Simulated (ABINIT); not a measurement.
## BAs (F-43m): G0W0 in ABINIT against the k mesh

How does the gap of BAs (F-43m) converge in the k mesh?

Calculated with ABINIT 10.8.3; PBE and many-body steps on it, plane waves.

### 1. The starting structure

It takes space group F-43m (No. 216, cubic). Conventional cell: a = 4.777 Å, b = 4.777 Å, c = 4.777 Å, α = 90.00°, β = 90.00°, γ = 90.00°. Nearest to B lie 4 As at 2.07 Å. Nearest to As lie 4 B at 2.07 Å. Farther neighbours are not listed.

Structure file:

```cif
data_structure
_symmetry_space_group_name_H-M 'F-43m'
_symmetry_Int_Tables_number 216
_cell_length_a 4.7770
_cell_length_b 4.7770
_cell_length_c 4.7770
_cell_angle_alpha 90.000
_cell_angle_beta 90.000
_cell_angle_gamma 90.000
_cell_volume 109.01
loop_
_atom_site_label
_atom_site_type_symbol
_atom_site_symmetry_multiplicity
_atom_site_Wyckoff_symbol
_atom_site_fract_x
_atom_site_fract_y
_atom_site_fract_z
_atom_site_occupancy
B1 B 4 a 0.00000 0.00000 0.00000 1
As1 As 4 d 0.25000 0.25000 0.75000 1
```

The cell and positions come from the Crystallography Open Database and are kept as given unless a step says otherwise.

### 2. Empty states on the mesh, 6×6×6 mesh, 261 bands

This step: ABINIT 10.8.3; DFT, PBE, plane waves, norm-conserving pseudopotentials.

The sums over transitions need many empty states on a uniform mesh; this step solves for them.

run.abi

```
acell 3*1.0 Angstrom
rprim 
  -0.000000000000 2.388500000000 2.388500000000
  2.388500000000 -0.000000000000 2.388500000000
  2.388500000000 2.388500000000 -0.000000000000
ntypat 2
znucl 5 33
natom 2
typat 1 2
xred 
  0.000000000000 0.000000000000 0.000000000000
  0.250000000000 0.250000000000 0.250000000000
pp_dirpath "pseudos"
pseudos "B.upf, As.upf"
ecut 38
ngkpt 6 6 6
nshiftk 1
shiftk 0 0 0
kptopt 1
chksymbreak 0
irdden 1
istwfk *1
nband 261
prtvol 0
optdriver 6
gwr_task "HDIAGO"
paral_kgb 0
occopt 1
indata_prefix "in"
outdata_prefix "out"
tmpdata_prefix "tmp"
```

Command:

```bash
$ OMP_NUM_THREADS=1 mpirun -n 4 abinit run.abi > log
```

Output:

```text
.Version 10.8.3 of ABINIT. v10.8.2 released Aug 2026.

 Symmetries : space group F-4 3 m (#216); Bravais cF (face-center cubic)
[... echo of the input left out ...]
== DATASET  1 ==================================================================
-   mpi_nproc: 4, omp_nthreads: 1 (-1 if OMP is not activated)

--- !DatasetInfo
iteration_state: {dtset: 1, }
dimensions: {natom: 2, nkpt: 16, mband: 261, nsppol: 1, nspinor: 1, nspden: 1, mpw: 2085, }
cutoff_energies: {ecut:  38.0, pawecutdg:  -1.0, }
[...]
Indirect band gap semiconductor
 Fundamental gap:     1.294 (eV)
   VBM:     6.564 (eV) at k: [ 0.0000E+00,  0.0000E+00,  0.0000E+00]
   CBM:     7.859 (eV) at k: [ 3.3333E-01,  3.3333E-01,  0.0000E+00]
 Direct gap:         3.292 (eV) at k: [ 0.0000E+00,  0.0000E+00,  0.0000E+00]

== END DATASET(S) ==============================================================
================================================================================

 -outvars: echo values of variables after computation  --------
           etotal      0.0000000000E+00
            nband         261
             nkpt          16
          spgroup         216
 [... the other variables as echoed above ...]

 Calculation completed.
```

The job ended after 33 s (4 MPI ranks of Arm Neoverse V1, shared host; peak memory 1.2 GiB; 2.2 min of CPU time).

Numbers from this step:

| Quantity | Value |
| --- | --- |
| gap | 1.294 eV |
| k of the valence top | 0, 0, 0 |
| k of the conduction bottom | 0.3333, 0.3333, 0 |
| least direct gap | 3.292 eV |
| k points computed | 16 |
| lowest point of the top converged band, above the valence top | 225.5582 eV |

On this mesh the gap is 1.294 eV.

The density comes from a self-consistent run that is not shown.

### 3. Empty states on the mesh, 4×4×4 mesh, 78 bands

Changes to run.abi since step 2:

```diff
@@ -15,3 +15,3 @@
 ecut 38
-ngkpt 6 6 6
+ngkpt 4 4 4
 nshiftk 1
@@ -22,3 +22,3 @@
 istwfk *1
-nband 261
+nband 78
 prtvol 0
```

Output:

```text
[banner, memory and clock lines left out]
.Version 10.8.3 of ABINIT. v10.8.2 released Aug 2026.

 Symmetries : space group F-4 3 m (#216); Bravais cF (face-center cubic)
[... echo of the input left out ...]
== DATASET  1 ==================================================================
-   mpi_nproc: 4, omp_nthreads: 1 (-1 if OMP is not activated)

--- !DatasetInfo
iteration_state: {dtset: 1, }
dimensions: {natom: 2, nkpt: 8, mband: 78, nsppol: 1, nspinor: 1, nspden: 1, mpw: 2085, }
cutoff_energies: {ecut:  38.0, pawecutdg:  -1.0, }
[...]
Integrated=    1.8000E+01

 === KS gaps after direct diagonalization ===
 Indirect band gap semiconductor
 Fundamental gap:     1.454 (eV)
   VBM:     6.564 (eV) at k: [ 0.0000E+00,  0.0000E+00,  0.0000E+00]
   CBM:     8.019 (eV) at k: [ 5.0000E-01,  5.0000E-01,  0.0000E+00]
 Direct gap:         3.292 (eV) at k: [ 0.0000E+00,  0.0000E+00,  0.0000E+00]

== END DATASET(S) ==============================================================

 -outvars: echo values of variables after computation  --------
           etotal      0.0000000000E+00
            nband          78
             nkpt           8
          spgroup         216
 [... the other variables as echoed above ...]

 Calculation completed.
```

Wall time 18 s (4 MPI ranks); peak memory 1.1 GiB; 71 s of CPU time.

Numbers from this step:

* gap: 1.454 eV
* k of the valence top: 0, 0, 0
* k of the conduction bottom: 0.5, 0.5, 0
* least direct gap: 3.292 eV
* k points computed: 8
* lowest point of the top converged band, above the valence top: 86.7810 eV

On this mesh the gap is 1.454 eV.

### 4. Empty states on the mesh, 8×8×8 mesh, 78 bands

Changes to run.abi since step 3:

```diff
@@ -15,3 +15,3 @@
 ecut 38
-ngkpt 4 4 4
+ngkpt 8 8 8
 nshiftk 1
```

Output:

```text
[banner, memory and clock lines left out]
.Version 10.8.3 of ABINIT. v10.8.2 released Aug 2026.

 Symmetries : space group F-4 3 m (#216); Bravais cF (face-center cubic)
[... echo of the input left out ...]
== DATASET  1 ==================================================================
-   mpi_nproc: 4, omp_nthreads: 1 (-1 if OMP is not activated)

--- !DatasetInfo
iteration_state: {dtset: 1, }
dimensions: {natom: 2, nkpt: 29, mband: 78, nsppol: 1, nspinor: 1, nspden: 1, mpw: 2085, }
cutoff_energies: {ecut:  38.0, pawecutdg:  -1.0, }
[...]
Integrated=    1.8000E+01

 === KS gaps after direct diagonalization ===
 Indirect band gap semiconductor
 Fundamental gap:     1.209 (eV)
   VBM:     6.564 (eV) at k: [ 0.0000E+00,  0.0000E+00,  0.0000E+00]
   CBM:     7.774 (eV) at k: [ 3.7500E-01,  3.7500E-01,  0.0000E+00]
 Direct gap:         3.292 (eV) at k: [ 0.0000E+00,  0.0000E+00,  0.0000E+00]

== END DATASET(S) ==============================================================

 -outvars: echo values of variables after computation  --------
           etotal      0.0000000000E+00
            nband          78
             nkpt          29
          spgroup         216
 [... the other variables as echoed above ...]

 Calculation completed.
```

It took 63 s on 4 MPI ranks; peak memory 1.1 GiB.

This step gave:

- gap: 1.209 eV
- k of the valence top: 0, 0, 0
- k of the conduction bottom: 0.375, 0.375, 0
- least direct gap: 3.292 eV
- k points computed: 29
- lowest point of the top converged band, above the valence top: 85.1119 eV

On this mesh the gap is 1.209 eV.

### 5. Empty states on the mesh, 10×10×10 mesh, 78 bands

Changes to run.abi since step 4:

```diff
@@ -15,3 +15,3 @@
 ecut 38
-ngkpt 8 8 8
+ngkpt 10 10 10
 nshiftk 1
```

Output:

```text
[banner, memory and clock lines left out]
.Version 10.8.3 of ABINIT. v10.8.2 released Aug 2026.

 Symmetries : space group F-4 3 m (#216); Bravais cF (face-center cubic)
[... echo of the input left out ...]
== DATASET  1 ==================================================================
-   mpi_nproc: 4, omp_nthreads: 1 (-1 if OMP is not activated)

--- !DatasetInfo
iteration_state: {dtset: 1, }
dimensions: {natom: 2, nkpt: 47, mband: 78, nsppol: 1, nspinor: 1, nspden: 1, mpw: 2085, }
cutoff_energies: {ecut:  38.0, pawecutdg:  -1.0, }
[...]
Integrated=    1.8000E+01

 === KS gaps after direct diagonalization ===
 Indirect band gap semiconductor
 Fundamental gap:     1.196 (eV)
   VBM:     6.564 (eV) at k: [ 0.0000E+00,  0.0000E+00,  0.0000E+00]
   CBM:     7.760 (eV) at k: [ 4.0000E-01,  4.0000E-01,  0.0000E+00]
 Direct gap:         3.292 (eV) at k: [ 0.0000E+00,  0.0000E+00,  0.0000E+00]

== END DATASET(S) ==============================================================

 -outvars: echo values of variables after computation  --------
           etotal      0.0000000000E+00
            nband          78
             nkpt          47
          spgroup         216
 [... the other variables as echoed above ...]

 Calculation completed.
```

Wall time 95 s (4 MPI ranks); peak memory 1.2 GiB; 6.3 min of CPU time.

Numbers from this step:

| Property | Result |
| --- | --- |
| gap | 1.196 eV |
| k of the valence top | 0, 0, 0 |
| k of the conduction bottom | 0.4, 0.4, 0 |
| least direct gap | 3.292 eV |
| k points computed | 47 |
| lowest point of the top converged band, above the valence top | 85.9496 eV |

On this mesh the gap is 1.196 eV.

### 6. Screening, 4×4×4 mesh, 70 bands, screening to 195.9 eV

The RPA dielectric matrix is built and inverted for each q.

This step: RPA screening on PBE, plane waves, norm-conserving pseudopotentials.

Changes to run.abi since step 5:

```diff
@@ -15,3 +15,3 @@
 ecut 38
-ngkpt 10 10 10
+ngkpt 4 4 4
 nshiftk 1
@@ -20,10 +20,11 @@
 chksymbreak 0
-irdden 1
 istwfk *1
-nband 78
-prtvol 0
-optdriver 6
-gwr_task "HDIAGO"
-paral_kgb 0
 occopt 1
+irdwfk 1
+optdriver 3
+nband 70
+ecuteps 7.2
+inclvkb 2
+awtr 1
+symchi 1
 indata_prefix "in"
```

Output:

```text
.Version 10.8.3 of ABINIT. v10.8.2 released Aug 2026.

 Symmetries : space group F-4 3 m (#216); Bravais cF (face-center cubic)
[... echo of the input left out ...]
== DATASET  1 ==================================================================
-   mpi_nproc: 4, omp_nthreads: 1 (-1 if OMP is not activated)

--- !DatasetInfo
iteration_state: {dtset: 1, }
dimensions: {natom: 2, nkpt: 8, mband: 70, nsppol: 1, nspinor: 1, nspden: 1, mpw: 2085, }
cutoff_energies: {ecut:  38.0, pawecutdg:  -1.0, }
electrons: {nelect:   1.80000000E+01, charge:   0.00000000E+00, occopt:   1.00000000E+00, tsmear:   1.00000000E-02, }

 SCREENING: Calculation of the susceptibility and dielectric matrices

 Based on a program developped by R.W. Godby, V. Olevano, G. Onida, and L. Reining.
 Incorporated in ABINIT by V. Olevano, G.-M. Rignanese, and M. Torrent.
.Using double precision arithmetic ; gwpc =  8

[... cell and pseudopotentials left out ...]
--------------------------------------------------------------------------------

 ==== K-mesh for the wavefunctions ====
 Number of points in the irreducible wedge :     8
[... list of points left out ...]
 Together with 24 symmetry operations and time-reversal symmetry
 yields    64 points in the full Brillouin Zone.

 ==== Q-mesh for the screening function ====
 Number of points in the irreducible wedge :     8
[... list of points left out ...]
 Together with 24 symmetry operations and time-reversal symmetry
 yields    64 points in the full Brillouin Zone.

 setmesh: FFT mesh size selected  =    25x   25x   25
          total number of points  =        15625

 vcoul_init : cutoff-mode = AUXILIARY_FUNCTION
 q-points for optical limit:   1
     1)      0.000010    0.000020    0.000030

- screening: taking advantage of time-reversal symmetry
- Maximum band index for partially occupied states nbvw = 9
- Remaining bands to be divided among processors   nbcw = 61
- Number of bands treated by each node ~15

 Number of electrons calculated from density =   18.0000; Expected =   18.0000
 average of density, n =  0.097875
 r_s =    1.3461
 omega_plasma =   30.1780 [eV]

 calculating chi0 at frequencies [eV] :
  1    0.000000E+00    0.000000E+00
  2    0.000000E+00    3.017802E+01

--------------------------------------------------------------------------------
  q-point number  1        q = ( 0.000000, 0.000000, 0.000000) [r.l.u.]
--------------------------------------------------------------------------------
[... chi0 elements left out ...]
 For q-point:  0.000010 0.000020 0.000030
  dielectric constant =  13.9334
  dielectric constant without local fields =  15.2475

  Average fulfillment of the sum rule on Im[epsilon] for q-point    1 :     59.83  [%]
[... wings left out ...]
  q-point number  2        q = ( 0.250000, 0.000000, 0.000000) [r.l.u.]
--------------------------------------------------------------------------------
[... chi0 elements left out ...]
  Average fulfillment of the sum rule on Im[epsilon] for q-point    2 :     73.99  [%]

 [... 6 further q-points ...]
```

Elapsed: 9.7 s, on 4 MPI ranks; peak memory 0.48 GiB; 39 s of CPU time.

This step gave:

```
ε∞ with local fields, on this mesh, along the program's q direction : 13.93
the same without local fields                                       : 15.25
plasma frequency                                                    : 30.18 eV
plane waves in the screening matrix                                 : 169
```

Local fields lower ε∞ by 9 %. On a Γ-centred mesh this coarse the value itself is usually too large, while a short band sum pulls it down.

### 7. 4×4×4

This step: G0W0 on PBE, plane waves, norm-conserving pseudopotentials.

Changes to run.abi since step 6:

```diff
@@ -23,8 +23,17 @@
 irdwfk 1
-optdriver 3
+optdriver 4
 nband 70
+gwcalctyp 0
+ecutsigx 38
+symsigma 1
+nkptgw 2
+kptgw 
+  0.0000000000 0.0000000000 0.0000000000
+  0.5000000000 0.5000000000 0.0000000000
+bdgw 
+  7 12
+  8 11
 ecuteps 7.2
-inclvkb 2
-awtr 1
-symchi 1
+irdscr 1
+ppmodel 1
 indata_prefix "in"
```

Output:

```text
.Version 10.8.3 of ABINIT. v10.8.2 released Aug 2026.

 Symmetries : space group F-4 3 m (#216); Bravais cF (face-center cubic)
[... echo of the input left out ...]
== DATASET  1 ==================================================================
-   mpi_nproc: 4, omp_nthreads: 1 (-1 if OMP is not activated)

--- !DatasetInfo
iteration_state: {dtset: 1, }
dimensions: {natom: 2, nkpt: 8, mband: 70, nsppol: 1, nspinor: 1, nspden: 1, mpw: 2085, }
cutoff_energies: {ecut:  38.0, pawecutdg:  -1.0, }
electrons: {nelect:   1.80000000E+01, charge:   0.00000000E+00, occopt:   1.00000000E+00, tsmear:   1.00000000E-02, }

 SIGMA: Calculation of the GW corrections

 Based on a program developped by R.W. Godby, V. Olevano, G. Onida, and L. Reining.
 Incorporated in ABINIT by V. Olevano, G.-M. Rignanese, and M. Torrent.
.Using double precision arithmetic ; gwpc =  8

[... cell and pseudopotentials left out ...]
--------------------------------------------------------------------------------

 ==== K-mesh for the wavefunctions ====
 Number of points in the irreducible wedge :     8
[... list of points left out ...]
 Together with 24 symmetry operations and time-reversal symmetry
 yields    64 points in the full Brillouin Zone.

 ==== Q-mesh for screening function ====
 Number of points in the irreducible wedge :     8
[... list of points left out ...]
 Together with 24 symmetry operations and time-reversal symmetry
 yields    64 points in the full Brillouin Zone.

 vcoul_init : cutoff-mode = AUXILIARY_FUNCTION
 q-points for optical limit:   1
     1)      0.000010    0.000020    0.000030
 setmesh: FFT mesh size selected  =    36x   36x   36
          total number of points  =        46656

 Number of electrons calculated from density =   18.0000; Expected =   18.0000
 average of density, n =  0.097875
 r_s =    1.3461
 omega_plasma =   30.1780 [eV]

 === KS Band Gaps ===
  >>>> For spin  1
   Minimum direct gap =   3.2922 [eV], located at k-point      :   0.0000  0.0000  0.0000
   Fundamental gap    =   1.4545 [eV], Top of valence bands at :   0.0000  0.0000  0.0000
                                       Bottom of conduction at :   0.5000  0.5000  0.0000
 SIGMA fundamental parameters:
 PLASMON POLE MODEL  1
 number of plane-waves for SigmaX                 2085
 number of plane-waves for SigmaC and W            169
 number of plane-waves for wavefunctions          2085
 number of bands                                    70
 number of independent spin polarizations            1
 number of spinorial components                      1
 number of k-points in IBZ                           8
 number of q-points in IBZ                           8
 number of symmetry operations                      24
 number of k-points in BZ                           64
 number of q-points in BZ                           64
 number of frequencies for dSigma/dE                 9
 frequency step for dSigma/dE [eV]                0.25
 number of omega for Sigma on real axis              0
 max omega for Sigma on real axis  [eV]           0.00
 zcut for avoiding poles [eV]                     0.10

 EPSILON^-1 parameters (SCR file):
 dimension of the eps^-1 matrix on file            169
 dimension of the eps^-1 matrix used               169
 number of plane-waves for wavefunctions          2085
 number of bands                                    70
 number of q-points in IBZ                           8
 number of frequencies                               2
 number of real frequencies                          1
 number of imag frequencies                          1

 matrix elements of self-energy operator (all in [eV])

 Perturbative Calculation

--- !SelfEnergy_ee
iteration_state: {dtset: 1, }
kpoint     : [   0.000,    0.000,    0.000, ]
spin       : 1
KS_gap     :    3.292
QP_gap     :    4.069
Delta_QP_KS:    0.776
data: !SigmaeeData |
     Band     E0 <VxcDFT>   SigX SigC(E0)      Z dSigC/dE  Sig(E)    E-E0       E
        7   6.564 -13.715 -15.764   1.230   0.805  -0.242 -14.375  -0.659   5.905
        8   6.564 -13.715 -15.764   1.230   0.805  -0.242 -14.375  -0.659   5.905
        9   6.564 -13.715 -15.764   1.230   0.805  -0.242 -14.375  -0.659   5.905
       10   9.857 -12.548  -8.239  -4.165   0.809  -0.237 -12.431   0.117   9.974
       11   9.857 -12.548  -8.239  -4.165   0.809  -0.237 -12.431   0.117   9.974
       12   9.857 -12.548  -8.239  -4.165   0.809  -0.237 -12.431   0.117   9.974

--- !SelfEnergy_ee
iteration_state: {dtset: 1, }
kpoint     : [   0.500,    0.500,    0.000, ]
spin       : 1
KS_gap     :    5.527
QP_gap     :    6.633
Delta_QP_KS:    1.106
data: !SigmaeeData |
     Band     E0 <VxcDFT>   SigX SigC(E0)      Z dSigC/dE  Sig(E)    E-E0       E
        8   2.492 -12.685 -16.429   2.525   0.791  -0.265 -13.649  -0.963   1.529
        9   2.492 -12.685 -16.429   2.525   0.791  -0.265 -13.649  -0.963   1.529
       10   8.019 -10.847  -6.499  -4.173   0.817  -0.224 -10.705   0.143   8.162
       11   8.023 -11.073  -6.628  -4.218   0.819  -0.221 -10.887   0.186   8.209

== END DATASET(S) ==============================================================
================================================================================

 -outvars: echo values of variables after computation  --------
           etotal      0.0000000000E+00
            nband          70
             nkpt           8
          spgroup         216
 [... the other variables as echoed above ...]

 Calculation completed.
```

The job ended after 5.1 s (4 MPI ranks; peak memory 0.46 GiB).

Numbers from this step:

```
G0W0 gap on the points computed              : 2.257 eV
starting gap on the mesh                     : 1.454 eV
k of the valence top                         : 0, 0, 0
k of the conduction bottom                   : 0.5, 0.5, 0
Z at the valence top                         : 0.805
Z at the conduction bottom                   : 0.817
least direct G0W0 gap on the computed points : 4.069 eV
```

(Continued in part 2 of 2.)

[Paths, hosts, dates, memory and timing lines, banners, echoed tables and standing remarks are left out of the program output.]

[Logs are printed without paths, hosts, clocks, repeated set-up lines and the standing remarks that a program may print on its own settings, such as how far it seeks lower states.]

[Runs of the session that timed out or met a known fault of the program may be left out.]

[Hosts, paths, dates, database ids (printed as entryN), source tags and the programs' standing remarks are cut or masked in the printed files.]

[G0W0 gaps are taken among the corrected bands and points alone; a level outside them can change the order at an edge.]

[Where the unnamed code stands beside ABINIT at settings called matched, ABINIT's density can come from a denser mesh and the files from another edition; pairs whose starting gaps differed by over 0.03 eV were left out, so agreement reads better than it is.]
